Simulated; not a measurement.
# Optical response of a layer of SnClF3 (model structure)

Aim: how much light one layer of SnClF3 (model structure) absorbs, and at which energies. The cell was made here by substitution or stacking, whether or not such a phase is known.

Program: an electronic-structure code. Level of theory: DFT, PBE, plane-wave PAW, default files, scalar-relativistic, independent-particle optical response without local fields. Results are calculated unless marked as measured.

## Step 1: The starting structure

The cell holds 5 atoms: 1 Sn, 1 Cl and 3 F. Cell: a = 4.497 Å, b = 6.360 Å, c = 32.147 Å, α = 90.0°, β = 90.0°, γ = 45.0°. The F of the upper face replaced by Cl in a single layer of SnF4. Vacuum lies along c. The height across the vacuum is the one that the program set for its solve, not the one typed.

## Step 2: Relaxation

The structure was built or cut out here, so it is relaxed before any spectrum is computed.

This step: DFT, PBE, plane-wave PAW, default files, scalar-relativistic, relaxation.

The input, input.yaml:

```yaml
crystal:
  lattice:
    - [4.4969346, 0.0, 0.0]
    - [4.4969346, 4.4969346, 0.0]
    - [0.0, 0.0, 19.75882]
  atoms:
    - { symbol: Sn, position: [0.0, 0.0, 0.5] }
    - { symbol: Cl, position: [0.0, 0.0, 0.60561414] }
    - { symbol: F, position: [0.5, 0.5, 0.5] }
    - { symbol: F, position: [0.5, 0.0, 0.5] }
    - { symbol: F, position: [0.0, 0.0, 0.39438586] }
  periodic: [true, true, false]
kpoints:
  mp_grid: { grid: [8, 8, 1] }
scf:
  occupations: { method: fermi_dirac, width: 0.05 }
hamiltonian:
  xc: pbe
  pseudopotentials: { kind: paw }
output:
  forces: true
  stress: true
relax:
  f_tol: 0.02
  max_steps: 50
  cell: {}
```

Run with:

```console
dft run input.yaml --threads 4 --pin off --max-ram 8192MiB --backend cpu --events-out ev --progress --plain --runs-dir out
```

Numbers of over 12 decimals in the logs are rounded to 6 here.

Output:

```text
Warning: crystal.periodic: the lattice vector that does not repeat stood 0.000° off the slab's normal, 19.759 Å along it as the deck builds it. The run solves the slab on a vector along the normal, 32.147 Å long, with every atom where it was (on the deck's vector they left 15.59 Å outside them, and the widest stretch free of ions among them is 2.09 Å). A fractional position that the run reports is one of the run's ce [...]
crystal.periodic: the lattice vector that does not repeat stood 0.000° off the slab's normal, 19.759 Å along it as the deck builds it. The run solves the slab on a vector along the normal, 32.147 Å long, with every atom where it was (on the deck's vector they left 15.59 Å outside them, and the widest stretch free of ions among them is 2.09 Å). A fractional position that the run reports is one of the run's cell, which [...]
Engine: dft, x86_64-unknown-linux-gnu
Pseudopotentials: kind: paw
Pseudopotential: Sn, paw, valence charge 14, recommended cutoff 420 eV (normal), Sn.paw
Pseudopotential: Cl, paw, valence charge 7, recommended cutoff 420 eV (normal), Cl.paw
Pseudopotential: F, paw, valence charge 7, recommended cutoff 420 eV (normal), F.paw
Functional definition: PBE
  parameter kappa = 0.804
  parameter beta = 0.066725
  exchange = pbe_x(kappa = kappa, mu = beta*pi^2/3)
  correlation = pbe_c(beta = beta)
Crystal: 5 atoms, lattice volume = 650.095 Å³
Basis set: ecut = 420 eV, 12819 PW (Γ), exchange–correlation on 64×90×432 points (8 copies of the dense FFT grid, shifted against one another)
Bands: 26, of which v1, the nominal top of the filled ones, is band 21 counted from 1 (20 counted from 0)
Symmetry: 8 space group operations
Space group: P4mm (ITA 99), of the structure as read, at distance tolerance 8.7e-5 Å
k-points: 15 of 64
Non-local potential: Sn, projectors of the file, l = 0: 2, l = 1: 2, l = 2: 2, l = 3: 2
Non-local potential: Cl, projectors of the file, l = 0: 2, l = 1: 2, l = 2: 2
Non-local potential: F, projectors of the file, l = 0: 2, l = 1: 2, l = 2: 1
PAW form: soft (Blöchl's): semilocal exchange-correlation on the pseudo side does not see the compensation charge
PAW one-centre angular grid: Sn, 590 points (default); XC on 64 Gauss nodes
PAW one-centre angular grid: Cl, 110 points (default); XC on 64 Gauss nodes
PAW one-centre angular grid: F, 110 points (default); XC on 64 Gauss nodes
Initial density: superposition of atomic densities (neutral atoms: chi_scale 0, normalization atom), corrected by the library's trained network
Initial wavefunctions: pseudopotential atomic-orbital guess
Functional: x = pbe(κ = 0.804, μ = 0.219515), c = pbe(β = 0.066725)
SCF iter   1: F=—  HF=-9529.316284 eV  |F-HF|=—  |Δ(HF+E_count)|=         —  Δρ=2.12e-3  dr2=4.42e-2  ethr=1.77e-3  ⟨swp⟩=11.6  Hψ=2711  notcnv=0
preconditioner: auto → Resta (q_TF=auto, 1.728 Å⁻¹)  ε∞=1.3  [insulator: Δε(μ)=2.590 eV  Ē_g=16.592 eV  σ=0.050 eV  W_gap=1.00  n_scr=60 (ndim 8)  ℏωp=9.4 eV  f_vac=0.824  D(μ)=0.00/eV (n_scr^D=0)  ε∞_Penn≈1.3  vacuum switching on, ρ_ref=2.0e-2 e/Å³]
SCF iter   2: F=—  HF=-9529.320052 eV  |F-HF|=—  |Δ(HF+E_count)|=   3.77e-3  Δρ=2.76e-3  dr2=5.27e-2  ethr=1.05e-4  ⟨swp⟩=4.0  Hψ=978  notcnv=0  defer=12
SCF iter   3: F=—  HF=-9529.310787 eV  |F-HF|=—  |Δ(HF+E_count)|=   9.26e-3  Δρ=5.91e-4  dr2=1.74e-3  ethr=1.05e-4  ⟨swp⟩=2.8  Hψ=661  notcnv=0  defer=12
SCF iter   4: F=—  HF=-9529.311463 eV  |F-HF|=—  |Δ(HF+E_count)|=   6.76e-4  Δρ=1.90e-4  dr2=3.08e-4  ethr=4.15e-6  ⟨swp⟩=3.1  Hψ=838  notcnv=0  defer=12
SCF iter   5: F=—  HF=-9529.311627 eV  |F-HF|=—  |Δ(HF+E_count)|=   1.64e-4  Δρ=6.90e-5  dr2=2.18e-5  ethr=7.35e-7  ⟨swp⟩=2.3  Hψ=584  notcnv=0  defer=12
SCF iter   6: F=—  HF=-9529.311793 eV  |F-HF|=—  |Δ(HF+E_count)|=   1.66e-4  Δρ=2.76e-5  dr2=3.05e-6  ethr=5.19e-8  ⟨swp⟩=2.9  Hψ=781  notcnv=0  defer=12
SCF iter   7: F=—  HF=-9529.311795 eV  |F-HF|=—  |Δ(HF+E_count)|=   2.42e-6  Δρ=7.72e-6  dr2=2.39e-7  ethr=7.26e-9  ⟨swp⟩=3.1  Hψ=821  notcnv=0  defer=12
SCF iter   8: F=-9529.311796 eV  HF=-9529.311796 eV  |F-HF|=3.33e-8  |Δ(HF+E_count)|=   1.36e-7  Δρ=2.06e-6  dr2=1.23e-8  ethr=2.38e-10  ⟨swp⟩=6.2  Hψ=1752  notcnv=0
SCF 1 converged in 8 iterations: F = -9529.311796 eV  dr2 = 1.23e-8
  greatest PAW one-centre occupation: 0.994 electrons in one spin orbital (limit 2), on the Sn atom at site 0 (counted from 0), in its partial waves of l = 2
relax step   1: F+E_penalty+E_count = -9529.31179555 eV  Δ(F+E_penalty+E_count) = +0.000e0 eV  max|allowed force component| = 7.908e0 eV/Å  Δτ_max = 0.0000 Å  P = -4.077 N/m  Ω = 650.095 Å³  fix = [c, alpha, beta]  reactions: c -0.000 N/m  (8 SCF iters, dr2 threshold 1.00e-7 eV, accepted)
Crystal: 5 atoms, lattice volume = 605.241 Å³
Basis set: ecut = 420 eV, 11827 PW (Γ), exchange–correlation on 64×90×432 points (8 copies of the dense FFT grid, shifted against one another)
Initial density: handed on by an earlier stage of this run
Initial wavefunctions: those handed on with the density
iter 1 solved again at ethr=1.33e-3 eV; its pass at ethr=3.10e-3 eV (dr2=5.60e-1 eV) is discarded
SCF iter   1: F=—  HF=-9530.569871 eV  |F-HF|=—  |Δ(HF+E_count)|=         —  Δρ=1.28e-2  dr2=5.60e-1  ethr=1.33e-3  ⟨swp⟩=1.3  Hψ=2748  notcnv=0
preconditioner: auto → Resta (q_TF=auto, 1.749 Å⁻¹)  ε∞=1.3  [insulator: Δε(μ)=3.029 eV  Ē_g=17.154 eV  σ=0.050 eV  W_gap=1.00  n_scr=60 (ndim 8)  ℏωp=9.8 eV  f_vac=0.812  D(μ)=0.00/eV (n_scr^D=0)  ε∞_Penn≈1.3  vacuum switching on, ρ_ref=2.1e-2 e/Å³]
SCF iter   2: F=—  HF=-9530.464062 eV  |F-HF|=—  |Δ(HF+E_count)|=   1.06e-1  Δρ=5.97e-3  dr2=1.77e-1  ethr=1.33e-3  ⟨swp⟩=4.8  Hψ=1254  notcnv=0  defer=14
SCF iter   3: F=—  HF=-9530.435686 eV  |F-HF|=—  |Δ(HF+E_count)|=   2.84e-2  Δρ=3.35e-3  dr2=2.47e-2  ethr=4.21e-4  ⟨swp⟩=3.9  Hψ=807  notcnv=0  defer=12
SCF iter   4: F=—  HF=-9530.435470 eV  |F-HF|=—  |Δ(HF+E_count)|=   2.16e-4  Δρ=1.53e-3  dr2=4.29e-3  ethr=5.89e-5  ⟨swp⟩=3.1  Hψ=699  notcnv=0  defer=12
SCF iter   5: F=—  HF=-9530.435675 eV  |F-HF|=—  |Δ(HF+E_count)|=   2.05e-4  Δρ=4.70e-4  dr2=3.81e-4  ethr=1.02e-5  ⟨swp⟩=3.3  Hψ=975  notcnv=0  defer=11
SCF iter   6: F=—  HF=-9530.436187 eV  |F-HF|=—  |Δ(HF+E_count)|=   5.12e-4  Δρ=1.57e-4  dr2=8.18e-5  ethr=9.07e-7  ⟨swp⟩=2.2  Hψ=644  notcnv=0  defer=11
SCF iter   7: F=—  HF=-9530.436187 eV  |F-HF|=—  |Δ(HF+E_count)|=   3.71e-7  Δρ=4.25e-5  dr2=3.56e-6  ethr=1.95e-7  ⟨swp⟩=2.5  Hψ=574  notcnv=0  defer=12
SCF iter   8: F=-9530.436190 eV  HF=-9530.436190 eV  |F-HF|=2.59e-7  |Δ(HF+E_count)|=   2.54e-6  Δρ=1.27e-5  dr2=3.39e-7  ethr=1.19e-9  ⟨swp⟩=6.9  Hψ=1923  notcnv=0
[...]
SCF iter   4: F=—  HF=-9530.551861 eV  |F-HF|=—  |Δ(HF+E_count)|=   3.70e-4  Δρ=2.65e-4  dr2=1.92e-4  ethr=4.94e-6  ⟨swp⟩=2.7  Hψ=663  notcnv=0  defer=4
SCF iter   5: F=—  HF=-9530.552371 eV  |F-HF|=—  |Δ(HF+E_count)|=   5.10e-4  Δρ=7.72e-5  dr2=2.11e-5  ethr=4.57e-7  ⟨swp⟩=2.7  Hψ=719  notcnv=0  defer=4
SCF iter   6: F=—  HF=-9530.552373 eV  |F-HF|=—  |Δ(HF+E_count)|=   2.09e-6  Δρ=2.49e-5  dr2=2.74e-6  ethr=5.03e-8  ⟨swp⟩=2.6  Hψ=623  notcnv=0  defer=5
SCF iter   7: F=—  HF=-9530.552374 eV  |F-HF|=—  |Δ(HF+E_count)|=   3.36e-7  Δρ=1.12e-5  dr2=5.77e-7  ethr=1.19e-9  ⟨swp⟩=7.3  Hψ=1900  notcnv=0
SCF iter   8: F=-9530.552374 eV  HF=-9530.552374 eV  |F-HF|=3.04e-8  |Δ(HF+E_count)|=   8.21e-8  Δρ=3.86e-6  dr2=3.81e-8  ethr=1.19e-9  ⟨swp⟩=5.2  Hψ=1390  notcnv=0
SCF 3 converged in 8 iterations: F = -9530.552374 eV  dr2 = 3.81e-8
relax step   3: F+E_penalty+E_count = -9530.55237368 eV  Δ(F+E_penalty+E_count) = -1.162e-1 eV  max|allowed force component| = 3.842e-1 eV/Å  Δτ_max = 0.0220 Å  P = -0.475 N/m  Ω = 575.011 Å³  energy of the carried Pulay correction = +3.465e-2 eV  fix = [c, alpha, beta]  reactions: c -0.000 N/m  (8 SCF iters, dr2 threshold 5.00e-7 eV, accepted)
[...]
relax step   4: F+E_penalty+E_count = -9530.56184082 eV  Δ(F+E_penalty+E_count) = -9.467e-3 eV  max|allowed force component| = 1.695e-1 eV/Å  Δτ_max = 0.0075 Å  P = +0.128 N/m  Ω = 567.501 Å³  energy of the carried Pulay correction = +3.836e-2 eV  fix = [c, alpha, beta]  reactions: c +0.000 N/m  (6 SCF iters, dr2 threshold 5.00e-7 eV, accepted)
[...]
relax step   5: F+E_penalty+E_count = -9530.56173146 eV  Δ(F+E_penalty+E_count) = +1.094e-4 eV  max|allowed force component| = 4.783e-2 eV/Å  Δτ_max = 0.0040 Å  P = +0.017 N/m  Ω = 568.749 Å³  energy of the carried Pulay correction = +3.774e-2 eV  fix = [c, alpha, beta]  reactions: c +0.000 N/m  (5 SCF iters, dr2 threshold 5.00e-7 eV, accepted)
[...]
relax step   6: F+E_penalty+E_count = -9530.56165094 eV  Δ(F+E_penalty+E_count) = +8.052e-5 eV  max|allowed force component| = 7.173e-3 eV/Å  Δτ_max = 0.0019 Å  P = +0.000 N/m  Ω = 569.033 Å³  energy of the carried Pulay correction = +3.760e-2 eV  fix = [c, alpha, beta]  reactions: c +0.000 N/m  (4 SCF iters, dr2 threshold 1.43e-7 eV, accepted)
[...]
relax step   7: F+E_penalty+E_count = -9530.54582049 eV  Δ(F+E_penalty+E_count) = +1.583e-2 eV  max|allowed force component| = 1.016e-2 eV/Å  Δτ_max = 0.0000 Å  P = -0.227 N/m  Ω = 569.033 Å³  fix = [c, alpha, beta]  reactions: c -0.000 N/m  stress off target by 2.27e-1 N/m on what of the cell is left free  SCF on the basis re-selected at this cell (its energy is not comparable with the rows above)  (9 SCF iters)
[...]
relax step   8: F+E_penalty+E_count = -9530.54767580 eV  Δ(F+E_penalty+E_count) = -1.855e-3 eV  max|allowed force component| = 5.174e-4 eV/Å  Δτ_max = 0.0014 Å  P = -0.007 N/m  Ω = 566.431 Å³  energy of the carried Pulay correction = +1.252e-3 eV  fix = [c, alpha, beta]  reactions: c -0.000 N/m  (6 SCF iters, dr2 threshold 6.43e-8 eV, accepted)
iter 1 solved again at ethr=6.31e-7 eV; its pass at ethr=3.10e-3 eV (dr2=2.65e-4 eV) is discarded
SCF iter   1: F=—  HF=-9530.546311 eV  |F-HF|=—  |Δ(HF+E_count)|=         —  Δρ=1.84e-5  dr2=4.64e-7  ethr=6.31e-7  ⟨swp⟩=4.1  Hψ=4121  notcnv=0
eigensolver tolerance schedule: the retry pair's looser diagonalisation over-reported the residual by 570.07 of it (diagonalisation noise at 0.13 of the residual, at the tolerance the schedule requests for it); recorded, not acted on — ethr = c·dr2/N_el stays at c = 1.0e-1
preconditioner: auto → Resta (q_TF=auto, 1.768 Å⁻¹)  ε∞=1.3  [insulator: Δε(μ)=2.815 eV  Ē_g=17.772 eV  σ=0.050 eV  W_gap=1.00  n_scr=54 (ndim 8)  ℏωp=10.1 eV  f_vac=0.811  D(μ)=0.00/eV (n_scr^D=0)  ε∞_Penn≈1.3  vacuum switching on, ρ_ref=2.3e-2 e/Å³]
SCF iter   2: F=—  HF=-9530.546573 eV  |F-HF|=—  |Δ(HF+E_count)|=   2.61e-4  Δρ=1.04e-5  dr2=4.72e-7  ethr=1.10e-9  ⟨swp⟩=3.9  Hψ=1079  notcnv=0
SCF iter   3: F=—  HF=-9530.546573 eV  |F-HF|=—  |Δ(HF+E_count)|=   7.84e-8  Δρ=5.43e-6  dr2=3.04e-8  ethr=1.10e-9  ⟨swp⟩=2.1  Hψ=493  notcnv=0
SCF iter   4: F=—  HF=-9530.546573 eV  |F-HF|=—  |Δ(HF+E_count)|=   2.29e-8  Δρ=1.97e-6  dr2=4.51e-9  ethr=7.24e-11  ⟨swp⟩=3.0  Hψ=815  notcnv=0
SCF iter   5: F=—  HF=-9530.546573 eV  |F-HF|=—  |Δ(HF+E_count)|=   2.22e-9  Δρ=5.83e-7  dr2=1.52e-9  ethr=1.07e-11  ⟨swp⟩=2.4  Hψ=714  notcnv=0
SCF iter   6: F=—  HF=-9530.546573 eV  |F-HF|=—  |Δ(HF+E_count)|=  3.13e-10  Δρ=1.61e-7  dr2=8.62e-11  ethr=3.61e-12  ⟨swp⟩=3.1  Hψ=651  notcnv=0
SCF iter   7: F=—  HF=-9530.546573 eV  |F-HF|=—  |Δ(HF+E_count)|=  4.73e-11  Δρ=9.66e-8  dr2=3.93e-11  ethr=1.00e-12  ⟨swp⟩=9.3  Hψ=2411  notcnv=0
SCF iter   8: F=-9530.546573 eV  HF=-9530.546573 eV  |F-HF|=1.46e-11  |Δ(HF+E_count)|=  2.91e-11  Δρ=2.59e-8  dr2=2.11e-12  ethr=1.00e-12  ⟨swp⟩=7.5  Hψ=2059  notcnv=0
SCF 9 converged in 8 iterations: F = -9530.546573 eV  dr2 = 2.11e-12
relax step   9: F+E_penalty+E_count = -9530.54657255 eV  Δ(F+E_penalty+E_count) = +1.103e-3 eV  max|allowed force component| = 7.650e-4 eV/Å  Δτ_max = 0.0000 Å  P = -0.020 N/m  Ω = 566.431 Å³  fix = [c, alpha, beta]  reactions: c -0.000 N/m  stress off target by 1.96e-2 N/m on what of the cell is left free  SCF on the basis re-selected at this cell (its energy is not comparable with the rows above)  (8 SCF iters)
basis re-selected at this cell: Δ(F+E_penalty+E_count) = +1.103e-3 eV, ΔP = -0.012 N/m vs the last step (what re-selecting the basis moved, of the pressure what is left beyond the Pulay correction that the steps carried, after the strain that the cell walked since its last selection, with what the two solves' SCF thresholds leave and, on support functions, any second-order correction that the steps lacked; it is no m [...]
SCF converged after 8 iterations
Free energy (F): -9530.546573 eV
Harris-Foulkes:  -9530.546573 eV  (|F-HF|=1.46e-11)
Internal energy: -9530.546573 eV  (E = F + TS)
E sigma→0 (E₀):  -9530.546573 eV
Fermi energy:    -7.474265 eV
--- Per-component energies (eV) ---
  E_band       = -792.026621
  E_kinetic    = 964.817356
  E_local      = -63455.078183  (includes V_loc(G=0)·N_el)
  E_nonlocal   = 219.372915
  E_hartree    = 31282.091635
  E_xc         = -723.341560
  E_vxc        = -518.204922  (∫ρ·V_xc dr)
  E_paw        = -5408.002653  (= ΣΔE_a)
  E_vpaw       = -567.123370  (= ΣTr[D̂ρ^β])
  E_aug_tail   = 0.006239  (compensation charges beyond the density's cutoff)
  E_ewald      = 27589.587678
  E_smearing   = -0.000000  (= −TS)
  E_closure    = -0.000000  (closes the sum)
  Σ components = -9530.546573   (vs F -9530.546573, Δ=0.00e0)
--- Forces (eV/Å), atoms counted from 1 ---
  atom   1  Sn     0.00000000     0.00000000     0.00075183
  atom   2  Cl     0.00000000     0.00000000    -0.00044845
  atom   3  F      0.00000000     0.00000000    -0.00020818
  atom   4  F     -0.00000000     0.00000000    -0.00020818
  atom   5  F      0.00000000     0.00000000     0.00004708
  max |Σ_I F_I| component: 6.59e-5 eV/Å
--- 2D stress c σ (N/m, compression-positive) ---
       -0.019638       0.000000       0.000000
        0.000000      -0.019638       0.000000
        0.000000       0.000000       0.000000
  P = ½ c Tr σ = -0.0196 N/m
--- Relaxed structure (7 steps of the walk, 7 accepted, 2 SCFs on fresh bases) ---
  F+E_penalty+E_count = -9530.54657255 eV   max|allowed force component| = 7.650e-4 eV/Å   (the final SCF, on the basis selected at the relaxed cell)
  cell:  # Å, volume = 566.4311 Å³
    - [4.197606, 0, 0.0]
    - [4.197606, 4.197606, 0.0]
    - [0.0, 0.0, 32.147243]
  atoms:
    - { symbol: Sn, position: [-2.739801608231182e-18, 0, 0.305345] }
    - { symbol: Cl, position: [6.633230464079725e-18, 0, 0.377007] }
    - { symbol: F, position: [0.500000, 0.500000, 0.303859] }
    - { symbol: F, position: [0.500000, 0, 0.303859] }
    - { symbol: F, position: [5.713669319030886e-18, 0, 0.246517] }
```

The job ended after 32 s (4 threads of Intel Xeon Platinum 8488C (Sapphire Rapids), shared host; peak memory 1 GiB; 2 min of CPU time).

With the open boundary the program solves in a cell lengthened to 32.1 Å along the normal; volumes below are of that cell.

The steps of the relaxation:

| step | energy less that of the first step (eV) | largest force component (eV/Å) | volume (Å³) |
| --- | --- | --- | --- |
| 1 | 0.0000 | 7.9083 | 650.10 |
| 2 | -1.1244 | 1.0026 | 605.24 |
| 3 | -1.2406 | 0.3842 | 575.01 |
| 4 | -1.2500 | 0.1695 | 567.50 |
| 5 | -1.2499 | 0.0478 | 568.75 |
| 6 | -1.2499 | 0.0072 | 569.03 |
| 7* | -1.2340 | 0.0102 | 569.03 |
| 8 | -1.2359 | 0.0005 | 566.43 |
| 9* | -1.2348 | 0.0008 | 566.43 |

Relaxation steps marked * repeat the geometry before them on a plane-wave basis chosen anew for their cell, so energy and pressure can jump there.

The run keeps the 8 symmetry operations that it works with, so distortions that break them were not tested.

| cell as run | before | after | change |
| --- | --- | --- | --- |
| a (Å) | 4.497 | 4.198 | -6.7 % |
| b (Å) | 6.360 | 5.936 | -6.7 % |

The atoms that moved most (Å, along periodic axes as changes of fractional coordinates times the final cell, across vacuum about the mean position):

| atom | dx | dy | dz | length |
| --- | --- | --- | --- | --- |
| Cl2 | 0.000 | 0.000 | 0.154 | 0.154 |
| F5 | 0.000 | 0.000 | 0.132 | 0.132 |
| F4 | 0.000 | 0.000 | -0.111 | 0.111 |
| F3 | 0.000 | 0.000 | -0.111 | 0.111 |
| Sn1 | 0.000 | 0.000 | -0.063 | 0.063 |

Final coordinates:

```xyz
5
Lattice="4.1976 0.0000 0.0000 4.1976 4.1976 0.0000 0.0000 0.0000 32.1472" Properties=species:S:1:pos:R:3
Sn    0.0000    0.0000    9.8160
Cl    0.0000    0.0000   12.1198
F     4.1976    2.0988    9.7682
F     2.0988    0.0000    9.7682
F     0.0000    0.0000    7.9248
```

The relaxation ends with a largest force component of 7.6e-4 eV/Å.

[end of part 1 of 2]

[Logs are printed without paths, hosts, clocks, repeated set-up lines and the standing remarks that a program may print on its own settings, such as how far it seeks lower states.]

[Hosts, paths, dates, database ids (printed as entryN), source tags and the programs' standing remarks are cut or masked in the printed files.]
